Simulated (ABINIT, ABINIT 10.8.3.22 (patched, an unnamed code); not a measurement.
# A GW run on RbBH4 (F-43m) in ABINIT, with inputs changed

A base run on RbBH4 (F-43m), then changed inputs.

Main program and level: ABINIT 10.8.3.22 (patched build); PBEsol and many-body steps on it, plane waves.

This is a report of a sequence of runs, with most program output left out.

## Step 1: Set-up

Symmetry: F-43m, No. 216, cubic system. The conventional cell has a = 6.906 Å, b = 6.906 Å, c = 6.906 Å, α = 90.00°, β = 90.00°, γ = 90.00°. Nearest to Rb lie 12 H at 2.92 Å and 6 B at 3.45 Å. Nearest to B lie 4 H at 1.23 Å and 6 Rb at 3.45 Å. Nearest to H lie 1 B at 1.23 Å and 6 H at 2.00 to 2.88 Å and 3 Rb at 2.92 Å. Farther neighbours are not listed.

Structure file:

```cif
data_structure
_symmetry_space_group_name_H-M 'F-43m'
_symmetry_Int_Tables_number 216
_cell_length_a 6.9065
_cell_length_b 6.9065
_cell_length_c 6.9065
_cell_angle_alpha 90.000
_cell_angle_beta 90.000
_cell_angle_gamma 90.000
_cell_volume 329.44
loop_
_atom_site_label
_atom_site_type_symbol
_atom_site_symmetry_multiplicity
_atom_site_Wyckoff_symbol
_atom_site_fract_x
_atom_site_fract_y
_atom_site_fract_z
_atom_site_occupancy
Rb1 Rb 4 a 0.00000 0.00000 0.00000 1
B1 B 4 b 0.50000 0.00000 0.00000 1
H1 H 16 e 0.10242 0.39758 0.10242 1
```

The cell and positions are those that the Materials Project relaxed with its own functionals (PBE, PBE+U or r2SCAN), kept fixed.

## Step 2: Screening, 2×2×2 mesh, 62 bands, screening to 114.3 eV

This step: ABINIT 10.8.3.22 (patched build); RPA screening on PBEsol, plane waves, norm-conserving pseudopotentials.

The RPA dielectric matrix is built and inverted for each q.

run.abi reads:

```
acell 3*1.0 Angstrom
rprim 
  -0.000000000000 3.453240220000 3.453240220000
  3.453240220000 -0.000000000000 3.453240220000
  3.453240220000 3.453240220000 -0.000000000000
ntypat 3
znucl 37 5 1
natom 6
typat 1 2 3 3 3 3
xred 
  0.000000000000 0.000000000000 0.000000000000
  0.500000000000 0.500000000000 0.500000000000
  0.602415200000 0.602415200000 0.602415200000
  0.192754400000 0.602415200000 0.602415200000
  0.602415200000 0.602415200000 0.192754400000
  0.602415200000 0.192754400000 0.602415200000
pp_dirpath "pseudos"
pseudos "Rb.upf, B.upf, H.upf"
ecut 34
ngkpt 2 2 2
nshiftk 1
shiftk 0 0 0
kptopt 1
chksymbreak 0
istwfk *1
occopt 1
irdwfk 1
optdriver 3
nband 62
ecuteps 4.2
inclvkb 2
awtr 1
symchi 1
indata_prefix "in"
outdata_prefix "out"
tmpdata_prefix "tmp"
```

Started as:

```bash
abinit run.abi > log
```

Elapsed: 8.6 s, on 1 MPI rank of Arm Neoverse V1, shared host; peak memory 0.25 GiB.

Numbers from this step:

| Item | Value |
| --- | --- |
| ε∞ with local fields, on this mesh, along the program's q direction | 2.330 |
| the same without local fields | 2.684 |
| plasma frequency | 16.37 eV |
| plane waves in the screening matrix | 259 |

Local fields lower ε∞ by 13 %. On a Γ-centred mesh this coarse the value itself is usually too large, while a short band sum pulls it down.

## Step 3: Base

The self-energy is evaluated for the states that the input lists, and the levels follow from it, in one-shot runs by the linearised quasiparticle equation.

This step: G0W0 on PBEsol, plane waves, norm-conserving pseudopotentials.

Changes to run.abi since step 2:

```diff
@@ -27,8 +27,17 @@
 irdwfk 1
-optdriver 3
+optdriver 4
 nband 62
+gwcalctyp 0
+ecutsigx 34
+symsigma 1
+nkptgw 2
+kptgw 
+  0.0000000000 0.0000000000 0.0000000000
+  0.5000000000 0.5000000000 0.0000000000
+bdgw 
+  6 12
+  7 10
 ecuteps 4.2
-inclvkb 2
-awtr 1
-symchi 1
+irdscr 1
+ppmodel 1
 indata_prefix "in"
```

Started as:

```bash
abinit run.abi > log
```

The job ended after 11 s (1 MPI rank; peak memory 0.24 GiB).

Numbers from this step:

```
G0W0 gap on the points computed              : 8.617 eV
starting gap on the mesh                     : 5.909 eV
k of the valence top                         : 0, 0, 0
k of the conduction bottom                   : 0.5, 0.5, 0
Z at the valence top                         : 0.821
Z at the conduction bottom                   : 0.875
least direct G0W0 gap on the computed points : 8.728 eV
```

The gap on the mesh goes from 5.91 eV to 8.62 eV, a correction of +2.71 eV.

## Step 4: Exchange cutoff

Changes to run.abi since step 3:

```diff
@@ -30,3 +30,3 @@
 gwcalctyp 0
-ecutsigx 34
+ecutsigx 10.2
 symsigma 1
```

Started as:

```bash
abinit run.abi > log
```

The job ended after 11 s (1 MPI rank; peak memory 0.24 GiB).

This step gave:

- G0W0 gap on the points computed: 8.612 eV
- starting gap on the mesh: 5.909 eV
- k of the valence top: 0, 0, 0
- k of the conduction bottom: 0.5, 0.5, 0
- Z at the valence top: 0.821
- Z at the conduction bottom: 0.875
- least direct G0W0 gap on the computed points: 8.723 eV

## Step 5: More bands than the file holds

Changes to run.abi since step 4:

```diff
@@ -28,5 +28,5 @@
 optdriver 4
-nband 62
+nband 423
 gwcalctyp 0
-ecutsigx 10.2
+ecutsigx 34
 symsigma 1
```

Started as:

```bash
abinit run.abi > log
```

Run time: 2 s. Hardware: 1 MPI rank; peak memory 0.05 GiB.

The run stopped with an error after 2 s.

The program's words: Number of bands stored WFK file is less than required. WFK mband: 155, self-energy nband: 423

The fault put into this input: more bands than the file holds.

## Step 6: The runs together

Times are wall times on 1 MPI rank of Arm Neoverse V1, shared host, good to a factor of about two. A run's time includes the screening step that it read.

| run | mesh | bands | screening cutoff (eV) | DFT gap (eV) | gap on the mesh (eV) | direct (eV) | ε∞ used | time |
| --- | --- | --- | --- | --- | --- | --- | --- | --- |
| base | 2×2×2 | 62 | 114.3 | 5.909 | 8.617 | 8.728 | 2.33 | 20 s |
| exchange cutoff | 2×2×2 | 62 | 114.3 | 5.909 | 8.612 | 8.723 | 2.33 | 20 s |

## Step 7: Summary of results

| Quantity | Value |
| --- | --- |
| base | 8.617 eV |
| exchange cutoff | 8.612 eV |
| known limits | not at the basis limit; no spin-orbit coupling; coarse k mesh |

Exchange cutoff: −0.005 eV against base (keys changed: ecutsigx). Bands and cutoff are finite, so the gap is not at the basis limit. The miss can reach some tenths of an eV and take either sign; the mesh is an error of its own. In the G0W0 runs levels were corrected at 2 k points alone, so a gap called «on the mesh» is the least over those, and an edge elsewhere would be missed. The 2×2×2 mesh is coarse for this cell, which bears on the long-range parts of exchange and screening. The many-body steps are scalar-relativistic: spin-orbit coupling is not in them.

[Paths, hosts, dates, memory and timing lines, banners, echoed tables and standing remarks are left out of the program output.]

[Logs are printed without paths, hosts, clocks, repeated set-up lines and the standing remarks that a program may print on its own settings, such as how far it seeks lower states.]

[Runs of the session that timed out or met a known fault of the program may be left out.]

[Hosts, paths, dates, database ids (printed as entryN), source tags and the programs' standing remarks are cut or masked in the printed files.]

[G0W0 gaps are taken among the corrected bands and points alone; a level outside them can change the order at an edge.]

[Where the unnamed code stands beside ABINIT at settings called matched, ABINIT's density can come from a denser mesh and the files from another edition; pairs whose starting gaps differed by over 0.03 eV were left out, so agreement reads better than it is.]
